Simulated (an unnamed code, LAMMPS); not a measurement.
**Amorphous 59Ga2O3-41P2O5 (mol %) (64 atoms): cost and accuracy of settings**

One fixed geometry of amorphous 59Ga2O3-41P2O5 (mol %) (64 atoms) is solved on a ladder of settings. A setting counts as converged where the r.m.s. difference of forces stays under 1 % of the r.m.s. force.

Program: the unnamed code. Level of theory: Kohn-Sham DFT, PBE, PAW (set soft_2), plane waves. Results are calculated unless marked as measured.

## (1) Starting point

The cell holds 64 atoms: 13 Ga, 9 P and 42 O. Cell: a = 9.175 Å, b = 9.175 Å, c = 9.175 Å, α = 90.0°, β = 90.0°, γ = 90.0°. 64 atoms (13 Fe, 9 P, 42 O) placed at random at 3.33 g/cm³, melted at 5000 K for 10 ps at fixed volume with the Morse and Coulomb pair potential with partial charges (Pedone, Malavasi, Menziani, Cormack and Segre, J. Phys. Chem. B 110, 11780 (2006)). Quenched from 5000 K to 300 K at 100 K/ps and fixed volume, held 10 ps at zero pressure, then minimised at fixed cell. Then Fe was replaced by Ga and the cell scaled by 1.005 (the potential has no terms for the new elements, so the cell is a start for a DFT relaxation).

What the set-up can't give: The quench rate of 100 K/ps far exceeds what a furnace or splat quench reaches, so expect more defects and frozen-in strain than in a real sample. The network of bonds at the start is that of the classical potential that made the cell, and needn't be the one that DFT or experiment would give. The Brillouin zone is sampled at Γ only, in a cell whose shortest periodic width is 9 Å.

## (2) How the cell was made

A classical potential makes the cell, at a small fraction of what the same run would cost in DFT.

This step: classical MD, Morse and Coulomb pair potential with partial charges (Pedone, Malavasi, Menziani, Cormack and Segre, J. Phys. Chem. B 110, 11780 (2006)) (LAMMPS 22 Jul 2025 - Update 4).

Contents of in.lmp:

```
# melt-quench of Fe13P9O42
units metal
atom_style charge
boundary p p p
region box block 0 9.4236 0 9.4236 0 9.4236
create_box 3 box
mass 1 55.8450   # Fe
mass 2 30.9738   # P
mass 3 15.9990   # O
create_atoms 1 random 13 757480 NULL overlap 1.5 maxtry 2000
create_atoms 2 random 9 757487 NULL overlap 1.5 maxtry 2000
create_atoms 3 random 42 757494 NULL overlap 1.5 maxtry 2000
pair_style hybrid/overlay pedone 5.5 coul/long 8.0
pair_coeff * * coul/long
pair_coeff 1 3 pedone 0.418981 1.620376 2.382183 2   # Fe-O
pair_coeff 2 3 pedone 0.831326 2.585833 1.800790 1   # P-O
pair_coeff 3 3 pedone 0.042395 1.379316 3.618701 22   # O-O
set type 1 charge 1.8
set type 2 charge 3
set type 3 charge -1.2
kspace_style pppm 1.0e-4
neigh_modify delay 0 every 1 check yes
thermo_style custom step time temp pe press density
thermo_modify norm yes
timestep 0.002
thermo 100
min_style cg
minimize 1e-4 1e-4 200 2000
reset_timestep 0
velocity all create 5000 757481 mom yes dist gaussian
fix lim all nve/limit 0.05
fix lan all langevin 5000 5000 0.2 757482 zero yes
thermo 500
run 1000 post no
# [... 10 lines left out ...]
thermo 1666
fix md all npt temp 300 300 0.2 iso 0 0 2
run 5000 post no
unfix md
thermo 100
min_style cg
minimize 0 1e-3 2000 20000
write_dump all custom glass.dump id type xs ys zs modify sort id
```

On the command line:

```sh
> lmp -in in.lmp -log none -nocite
```

Numbers of over 12 decimals in the logs are rounded to 6 here.

The log of the run:

```text
LAMMPS (22 Jul 2025 - Update 4)
Created orthogonal box = (0 0 0) to (9.4236 9.4236 9.4236)
Created 13 atoms
Created 9 atoms
Created 42 atoms
PPPM initialization ...
  G vector (1/distance) = 0.37898351
  grid = 10 10 10
  estimated relative force accuracy = 8.0616835e-05
   Step          Time           Temp          PotEng         Press         Density
         0   0              0             -3.0199431      787579.04      3.3270227
        85   0.17           0             -17.812737     -22437.746      3.3270227
Minimization stats:
  Stopping criterion = energy tolerance
[... 37 lines left out ...]
     33320   66.64          280.25917     -18.051527     -1318.3334      3.6680693
     34500   69             325.44705     -18.047282     -5309.7606      3.659308
   Step          Time           Temp          PotEng         Press         Density
     34500   69             325.44705     -18.047282     -5309.9153      3.659308
     34520   69.04          325.44705     -18.086867     -4722.7678      3.659308
Minimization stats:
  Stopping criterion = linesearch alpha is zero
  Energy initial, next-to-last, final =
     -18.0472823928735  -18.0868671132703  -18.0868671132703
  Force two-norm initial, final = 12.272206 0.42742979
  Iterations, force evaluations = 20 75
```

## (3) Plane-wave single point

The first run fixes the reference, at a cutoff of 420 eV.

Contents of input.yaml:

```yaml
crystal:
  lattice:
    - [9.17491, 0.0, 0.0]
    - [0.0, 9.17491, 0.0]
    - [0.0, 0.0, 9.17491]
  atoms:
    - { symbol: Ga, position: [0.51867, 0.12112, 0.32196] }
    - { symbol: Ga, position: [0.71448, 0.11574, 0.00988] }
    - { symbol: Ga, position: [0.33535, 0.68735, 0.62235] }
    - { symbol: Ga, position: [0.46921, 0.626, 0.26928] }
    - { symbol: Ga, position: [0.65457, 0.42118, 0.06666] }
    - { symbol: Ga, position: [0.83793, 0.0648, 0.39861] }
    - { symbol: Ga, position: [0.01907, 0.81326, 0.54797] }
    - { symbol: Ga, position: [0.63351, 0.81068, 0.54446] }
    - { symbol: Ga, position: [0.4978, 0.35684, 0.72669] }
    - { symbol: Ga, position: [0.99611, 0.45085, 0.57647] }
    - { symbol: Ga, position: [0.13185, 0.83563, 0.91768] }
    - { symbol: Ga, position: [0.24374, 0.18508, 0.90224] }
    - { symbol: Ga, position: [0.11166, 0.60403, 0.26199] }
    - { symbol: P, position: [0.80324, 0.79988, 0.23396] }
    - { symbol: P, position: [0.9435, 0.12732, 0.72024] }
    - { symbol: P, position: [0.22162, 0.91087, 0.25348] }
    - { symbol: P, position: [0.9952, 0.27358, 0.15779] }
    - { symbol: P, position: [0.84075, 0.66067, 0.82467] }
    - { symbol: P, position: [0.70079, 0.40502, 0.43064] }
    - { symbol: P, position: [0.29447, 0.37026, 0.46056] }
    - { symbol: P, position: [0.34309, 0.54482, 0.94424] }
    - { symbol: P, position: [0.45559, 0.98857, 0.80361] }
    - { symbol: O, position: [0.61832, 0.42155, 0.57241] }
    - { symbol: O, position: [0.32045, 0.96379, 0.8992] }
    - { symbol: O, position: [0.31194, 0.38738, 0.89824] }
    - { symbol: O, position: [0.48178, 0.68782, 0.47167] }
    - { symbol: O, position: [0.93371, 0.70815, 0.19064] }
    - { symbol: O, position: [0.62814, 0.98863, 0.4403] }
    - { symbol: O, position: [0.32762, 0.45358, 0.60219] }
    - { symbol: O, position: [0.6214, 0.46108, 0.2955] }
    - { symbol: O, position: [0.5884, 0.98244, 0.89998] }
    - { symbol: O, position: [0.79415, 0.95821, 0.17943] }
    - { symbol: O, position: [0.95079, 0.55642, 0.752] }
    - { symbol: O, position: [0.61861, 0.32719, 0.88398] }
    - { symbol: O, position: [0.28232, 0.75289, 0.24902] }
    - { symbol: O, position: [0.85974, 0.10049, 0.85881] }
    - { symbol: O, position: [0.72535, 0.24403, 0.4001] }
    - { symbol: O, position: [0.12712, 0.91073, 0.39039] }
    - { symbol: O, position: [0.30885, 0.47323, 0.33116] }
    - { symbol: O, position: [0.14005, 0.32234, 0.48738] }
    - { symbol: O, position: [0.84126, 0.29404, 0.09558] }
    - { symbol: O, position: [0.047, 0.4232, 0.20465] }
    - { symbol: O, position: [0.20939, 0.63412, 0.98237] }
    - { symbol: O, position: [0.10704, 0.22179, 0.04745] }
    - { symbol: O, position: [0.93201, 0.78906, 0.87982] }
    - { symbol: O, position: [0.91529, 0.0089, 0.60357] }
    - { symbol: O, position: [0.75334, 0.58831, 0.94442] }
    - { symbol: O, position: [0.41537, 0.61689, 0.81324] }
    - { symbol: O, position: [0.46792, 0.88424, 0.67721] }
    - { symbol: O, position: [0.1333, 0.92208, 0.11415] }
    - { symbol: O, position: [0.84198, 0.48914, 0.44213] }
    - { symbol: O, position: [0.75344, 0.72146, 0.69362] }
    - { symbol: O, position: [0.89918, 0.27032, 0.65059] }
    - { symbol: O, position: [0.42779, 0.14674, 0.75339] }
    - { symbol: O, position: [0.45219, 0.5397, 0.06855] }
    - { symbol: O, position: [0.34907, 0.01304, 0.26177] }
    - { symbol: O, position: [0.10496, 0.12873, 0.7585] }
    - { symbol: O, position: [0.83714, 0.81658, 0.4016] }
    - { symbol: O, position: [0.98096, 0.16436, 0.28175] }
    - { symbol: O, position: [0.16916, 0.797, 0.69917] }
    - { symbol: O, position: [0.56659, 0.19722, 0.13829] }
    - { symbol: O, position: [0.10203, 0.6252, 0.47989] }
    - { symbol: O, position: [0.40625, 0.25072, 0.44334] }
    - { symbol: O, position: [0.65082, 0.73864, 0.22171] }
kpoints:
  mp_grid: { grid: [1, 1, 1] }
hamiltonian:
  xc: pbe
scf:
  occupations: { method: fixed }
output:
  forces: true
  stress: true
  populations: true
  dos:
    method: { smearing: { sigma: 0.1 } }
    de: 0.1
    projected: { site_lists: { Ga: [Ga], O: [O], P: [P] } }
  eigenvalues: true
  write_density: true
  write_potential: true
  volumetric_format: npy
  elf: true
```

On the command line:

```sh
> dft run input.yaml --threads 4 --pin off --max-ram 8192MiB --backend cpu --events-out ev --progress --plain --runs-dir out
```

The log of the run:

```text
Engine: dft, x86_64-unknown-linux-gnu
Pseudopotentials: kind: paw
Pseudopotential: Ga, paw, valence charge 13, recommended cutoff 420 eV (normal), Ga.paw
Pseudopotential: P, paw, valence charge 5, recommended cutoff 420 eV (normal), P.paw
Pseudopotential: O, paw, valence charge 6, recommended cutoff 420 eV (normal), O.paw
[... 5 lines on functional and potentials left out ...]
Crystal: 64 atoms, lattice volume = 772.335 Å³
Basis set: ecut = 420 eV, 15203 PW (Γ), exchange–correlation on 128×128×128 points (8 copies of the dense FFT grid, shifted against one another)
Bands: 297, of which v1, the nominal top of the filled ones, is band 233 counted from 1 (232 counted from 0)
Symmetry: 1 space group operations
Space group: P1 (ITA 1), of the structure as read, at distance tolerance 9.2e-5 Å
k-points: 1
[... 7 lines on functional and potentials left out ...]
Initial density: superposition of atomic densities (neutral atoms: chi_scale 0, normalization atom), corrected by the library's trained network
Initial wavefunctions: pseudopotential atomic-orbital guess
Functional: x = pbe(κ = 0.804, μ = 0.219515), c = pbe(β = 0.066725)
SCF iter   1: F=—  HF=-79826.576232 eV  |F-HF|=—  |Δ(HF+E_count)|=         —  Δρ=3.14e-3  dr2=7.10e-2  ethr=1.77e-3  ⟨swp⟩=5.0  Hψ=1161  notcnv=0  defer=61
preconditioner: auto → Resta (q_TF=auto, 2.508 Å⁻¹)  ε∞=3.8  [insulator: Δε(μ)=1.876 eV  Ē_g=17.227 eV  n_scr=202 (ndim 8)  ℏωp=28.8 eV  f_vac=0.124  ε∞_Penn≈3.8]
SCF iter   2: F=—  HF=-79826.571384 eV  |F-HF|=—  |Δ(HF+E_count)|=   4.85e-3  Δρ=1.68e-3  dr2=1.69e-2  ethr=1.52e-5  ⟨swp⟩=3.0  Hψ=457  notcnv=0  defer=62
SCF iter   3: F=—  HF=-79826.573018 eV  |F-HF|=—  |Δ(HF+E_count)|=   1.63e-3  Δρ=7.48e-4  dr2=5.08e-3  ethr=3.62e-6  ⟨swp⟩=3.0  Hψ=438  notcnv=0  defer=62
SCF iter   4: F=—  HF=-79826.572644 eV  |F-HF|=—  |Δ(HF+E_count)|=   3.73e-4  Δρ=2.34e-4  dr2=4.34e-4  ethr=1.09e-6  ⟨swp⟩=2.0  Hψ=437  notcnv=0  defer=62
SCF iter   5: F=—  HF=-79826.572685 eV  |F-HF|=—  |Δ(HF+E_count)|=   4.05e-5  Δρ=1.37e-4  dr2=1.41e-4  ethr=9.32e-8  ⟨swp⟩=3.0  Hψ=441  notcnv=0  defer=62
SCF iter   6: F=—  HF=-79826.572717 eV  |F-HF|=—  |Δ(HF+E_count)|=   3.24e-5  Δρ=4.27e-5  dr2=1.48e-5  ethr=3.03e-8  ⟨swp⟩=2.0  Hψ=471  notcnv=0  defer=61
SCF iter   7: F=—  HF=-79826.574157 eV  |F-HF|=—  |Δ(HF+E_count)|=   1.44e-3  Δρ=2.14e-5  dr2=3.40e-6  ethr=3.18e-9  ⟨swp⟩=2.0  Hψ=497  notcnv=0  defer=61
SCF iter   8: F=—  HF=-79826.574158 eV  |F-HF|=—  |Δ(HF+E_count)|=   1.48e-6  Δρ=1.17e-5  dr2=1.05e-6  ethr=7.31e-10  ⟨swp⟩=2.0  Hψ=439  notcnv=0  defer=61
SCF iter   9: F=—  HF=-79826.574158 eV  |F-HF|=—  |Δ(HF+E_count)|=   2.41e-7  Δρ=3.48e-6  dr2=1.07e-7  ethr=2.26e-10  ⟨swp⟩=2.0  Hψ=439  notcnv=0  defer=61
SCF iter  10: F=-79826.574158 eV  HF=-79826.574158 eV  |F-HF|=5.85e-9  |Δ(HF+E_count)|=   5.95e-8  Δρ=1.89e-6  dr2=2.80e-8  ethr=2.15e-11  ⟨swp⟩=25.0  Hψ=2797  notcnv=0
SCF 1 converged in 10 iterations: F = -79826.574158 eV  dr2 = 2.80e-8
  greatest PAW one-centre occupation: 0.998 electrons in one spin orbital (limit 2), on the Ga atom at site 9 (counted from 0), in its partial waves of l = 2
SCF converged after 10 iterations
Free energy (F): -79826.574158 eV
Harris-Foulkes:  -79826.574158 eV  (|F-HF|=5.85e-9)
Internal energy: -79826.574158 eV  (E = F + TS)
E sigma→0 (E₀):  -79826.574158 eV
Fermi energy:    5.388673 eV
--- Per-component energies (eV) ---
  E_band       = -1882.183507
  E_kinetic    = 9630.391365
  E_local      = -47747.402730  (includes V_loc(G=0)·N_el)
  E_nonlocal   = 7938.038833
  E_hartree    = 20358.369563
  E_xc         = -4525.115443
  E_vxc        = -5228.264818  (∫ρ·V_xc dr)
  E_paw        = -37786.764965  (= ΣΔE_a)
  E_vpaw       = -7191.787920  (= ΣTr[D̂ρ^β])
  E_aug_tail   = 0.103705  (compensation charges beyond the density's cutoff)
  E_ewald      = -27694.194487
  E_smearing   = -0.000000  (= −TS)
  E_closure    = 0.000000  (closes the sum)
  Σ components = -79826.574158   (vs F -79826.574158, Δ=0.00e0)
--- Forces (eV/Å), atoms counted from 1 ---
  atom   1  Ga    -0.39840772     0.03836737     0.00863360
  atom   2  Ga    -0.73652744     0.04903368    -0.47795167
  atom   3  Ga    -0.56980131    -0.26507455     0.65067379
  atom   4  Ga     0.09405604     0.04308774     0.89897357
  atom   5  Ga     0.21270226    -0.65590745    -1.30058352
  atom   6  Ga    -0.73672731     0.24187337    -0.46263155
  atom   7  Ga     1.38757282    -0.40116369    -0.63665385
  atom   8  Ga     0.01954129     0.28740206     0.09638788
  atom   9  Ga     0.51685542     0.11238685     0.05642699
  atom  10  Ga    -0.61069989    -0.03474590     0.09277535
  atom  11  Ga     0.24319691    -1.42769299    -0.21969349
  atom  12  Ga    -0.86452333     0.01450139    -0.45160283
  atom  13  Ga    -0.41946396     0.09975137     1.03047571
  atom  14  P      0.23693123    -0.68023469    -0.06348563
[...]
atom  63  O      0.58002847    -1.31376470    -0.01642775
  atom  64  O     -1.36156194    -0.94421800    -0.44091405
  max |Σ_I F_I| component: 3.84e-5 eV/Å
--- Stress (GPa, compression-positive) ---
       -0.854634       0.957208       1.263859
        0.957207       1.015454       2.251391
        1.263865       2.251393      -2.089983
  P = ⅓ Tr σ = -0.6431 GPa (-6.431 kbar)
--- Band table (eV) ---
  k-point 0: bands = ["-16.4698", "-16.3175", "-16.0635", "-15.8967", [... 281 levels ...], "15.2801", "15.3256", "15.4125", "15.4942", "15.5700", "15.6172", "15.6711", "15.7138", "15.7335", "15.8004", "15.9233", "16.0200"]
--- Löwdin populations: 64 sites ---
  site symbol       q [e]
     0     Ga     11.9212
     1     Ga     11.9249
     2     Ga     11.9410
[...]
63      O      6.7396
  spilling = 0.009233 (of n_electrons = 466.000000)
```

It took 20 s on 4 threads of Intel Xeon Platinum 8259CL at 2.50GHz (Skylake/Cascade Lake), shared host; peak memory 1.1 GiB; 43 s of CPU time.

The column dr2 measures how far the density is from self-consistency, as an energy; F and HF (Harris–Foulkes) agree once it is small.

The run gave:

- free energy: -79826.5742 eV
- free energy per atom: -1247.2902 eV/atom
- SCF cycles: 10
- pressure: -0.6431 GPa
- r.m.s. force component: 1.051 eV/Å
- longest force: 3.553 eV/Å
- Fermi energy: 5.389 eV
- gap (highest filled to lowest empty level): 1.763 eV
- spilling of the projection: 0.009233

The r.m.s. force component of 1.1 eV/Å and the pressure of -0.64 GPa set the scale for the differences below.

## (4) Functional PBEsol

PBEsol restores the gradient expansion of exchange for slowly varying densities and usually gives shorter bonds in solids than PBE.

This step: Kohn-Sham DFT, PBEsol, PAW (set soft_2), plane waves (unnamed code).

input.yaml, the sections that differ from step 3:

```yaml
hamiltonian:
  xc: pbesol
output:
  forces: true
  stress: true
  populations: true
  dos:
    method: { smearing: { sigma: 0.15 } }
    de: 0.1
    projected: { site_lists: { Ga: [Ga], O: [O], P: [P] } }
  eigenvalues: true
# crystal, kpoints, scf: as in step 3
```

The log of the run:

```text
[...]
Crystal: 64 atoms, lattice volume = 772.335 Å³
Basis set: ecut = 420 eV, 15203 PW (Γ), exchange–correlation on 128×128×128 points (8 copies of the dense FFT grid, shifted against one another)
Bands: 297, of which v1, the nominal top of the filled ones, is band 233 counted from 1 (232 counted from 0)
Symmetry: 1 space group operations
[...]
k-points: 1
[...]
SCF iter   1: F=—  HF=-78893.450341 eV  |F-HF|=—  |Δ(HF+E_count)|=         —  Δρ=1.35e-2  dr2=1.06e0  ethr=1.77e-3  ⟨swp⟩=5.0  Hψ=1161  notcnv=0  defer=61
[...]
SCF iter   9: F=—  HF=-78893.156293 eV  |F-HF|=—  |Δ(HF+E_count)|=   1.35e-6  Δρ=5.61e-6  dr2=2.61e-7  ethr=4.54e-10  ⟨swp⟩=2.0  Hψ=439  notcnv=0  defer=62
SCF iter  10: F=-78893.156293 eV  HF=-78893.156293 eV  |F-HF|=3.52e-8  |Δ(HF+E_count)|=   2.97e-7  Δρ=2.41e-6  dr2=5.03e-8  ethr=2.15e-11  ⟨swp⟩=19.0  Hψ=1751  notcnv=0
SCF 1 converged in 10 iterations: F = -78893.156293 eV  dr2 = 5.03e-8
[...]
SCF converged after 10 iterations
Free energy (F): -78893.156293 eV
[...]
Internal energy: -78893.156293 eV  (E = F + TS)
E sigma→0 (E₀):  -78893.156293 eV
Fermi energy:    5.265902 eV
[...]
Σ components = -78893.156293   (vs F -78893.156293, Δ=0.00e0)
--- Forces (eV/Å), atoms counted from 1 ---
  atom   1  Ga    -0.38434352     0.06523688     0.00733228
  atom   2  Ga    -0.76513802     0.10933398    -0.49780418
  atom   3  Ga    -0.50493168    -0.28991965     0.69645559
  atom   4  Ga     0.11266718    -0.01845173     0.94077051
[...]
atom  64  O     -1.30252563    -0.97707115    -0.33753601
  max |Σ_I F_I| component: 5.60e-5 eV/Å
--- Stress (GPa, compression-positive) ---
       -5.453661       0.920022       1.336534
        0.920021      -3.476918       2.164718
        1.336538       2.164719      -6.607110
  P = ⅓ Tr σ = -5.1792 GPa (-51.792 kbar)
--- Band table (eV) ---
[...]
--- Löwdin populations: 64 sites ---
  site symbol       q [e]
     0     Ga     11.9529
     1     Ga     11.9585
     2     Ga     11.9727
[...]
63      O      6.7238
  spilling = 0.009381 (of n_electrons = 466.000000)
```

Elapsed: 12 s, on 4 threads; peak memory 1.2 GiB; 32 s of CPU time.

Forces differ from the reference by 59 meV/Å r.m.s., 5.6 % of their size; the pressure by -4.5 GPa and the gap by -0.044 eV.

## (5) Cutoff 500 eV

A higher cutoff tests whether the basis of the reference is converged. It goes from 420 to 500 eV.

This step: Kohn-Sham DFT, PBE, PAW (set soft_2), plane waves (unnamed code).

input.yaml, the sections that differ from step 4:

```yaml
hamiltonian:
  xc: pbe
output:
  forces: true
  stress: true
  populations: true
  dos:
    method: { smearing: { sigma: 0.1 } }
    de: 0.1
    projected: { site_lists: { Ga: [Ga], O: [O], P: [P] } }
  eigenvalues: true
basis:
  ecutwfc: "500 eV"
# crystal, kpoints, scf: as in step 4
```

The log of the run:

```text
[...]
Crystal: 64 atoms, lattice volume = 772.335 Å³
Basis set: ecut = 500 eV, 19549 PW (Γ), exchange–correlation on 144×144×144 points (8 copies of the dense FFT grid, shifted against one another)
Bands: 297, of which v1, the nominal top of the filled ones, is band 233 counted from 1 (232 counted from 0)
Symmetry: 1 space group operations
[...]
k-points: 1
[...]
SCF iter   1: F=—  HF=-79826.814193 eV  |F-HF|=—  |Δ(HF+E_count)|=         —  Δρ=3.32e-3  dr2=7.28e-2  ethr=1.77e-3  ⟨swp⟩=5.0  Hψ=1165  notcnv=0  defer=61
[...]
SCF iter   9: F=—  HF=-79826.811071 eV  |F-HF|=—  |Δ(HF+E_count)|=   2.36e-7  Δρ=3.57e-6  dr2=1.16e-7  ethr=1.91e-10  ⟨swp⟩=2.0  Hψ=439  notcnv=0  defer=62
SCF iter  10: F=-79826.811071 eV  HF=-79826.811071 eV  |F-HF|=6.93e-9  |Δ(HF+E_count)|=   7.28e-8  Δρ=1.93e-6  dr2=2.98e-8  ethr=2.15e-11  ⟨swp⟩=16.0  Hψ=1884  notcnv=0
SCF 1 converged in 10 iterations: F = -79826.811071 eV  dr2 = 2.98e-8
[...]
SCF converged after 10 iterations
Free energy (F): -79826.811071 eV
[...]
Internal energy: -79826.811071 eV  (E = F + TS)
E sigma→0 (E₀):  -79826.811071 eV
Fermi energy:    5.388664 eV
[...]
Σ components = -79826.811071   (vs F -79826.811071, Δ=0.00e0)
--- Forces (eV/Å), atoms counted from 1 ---
  atom   1  Ga    -0.39831113     0.03845718     0.00820575
  atom   2  Ga    -0.73645287     0.04894507    -0.47711405
  atom   3  Ga    -0.56983203    -0.26562694     0.65142370
  atom   4  Ga     0.09360139     0.04236419     0.89883861
[...]
atom  64  O     -1.36381171    -0.94569928    -0.44092888
  max |Σ_I F_I| component: 3.87e-5 eV/Å
--- Stress (GPa, compression-positive) ---
       -0.846494       0.956383       1.264051
        0.956382       1.022371       2.251602
        1.264058       2.251604      -2.080806
  P = ⅓ Tr σ = -0.6350 GPa (-6.350 kbar)
--- Band table (eV) ---
[...]
--- Löwdin populations: 64 sites ---
  site symbol       q [e]
     0     Ga     11.9220
     1     Ga     11.9256
     2     Ga     11.9416
[...]
63      O      6.7389
  spilling = 0.009265 (of n_electrons = 466.000000)
```

Elapsed: 15 s, on 4 threads; peak memory 1.4 GiB; 42 s of CPU time.

Forces differ from the reference by 1.4 meV/Å r.m.s., 0.13 % of their size, well within a tolerance of 1 %; the energy by -3.7 meV/atom.

[end of part 1 of 3]

[Logs are printed without paths, hosts, clocks, repeated set-up lines and the standing remarks that a program may print on its own settings, such as how far it seeks lower states.]

[Hosts, paths, dates, database ids (printed as entryN), source tags and the programs' standing remarks are cut or masked in the printed files.]
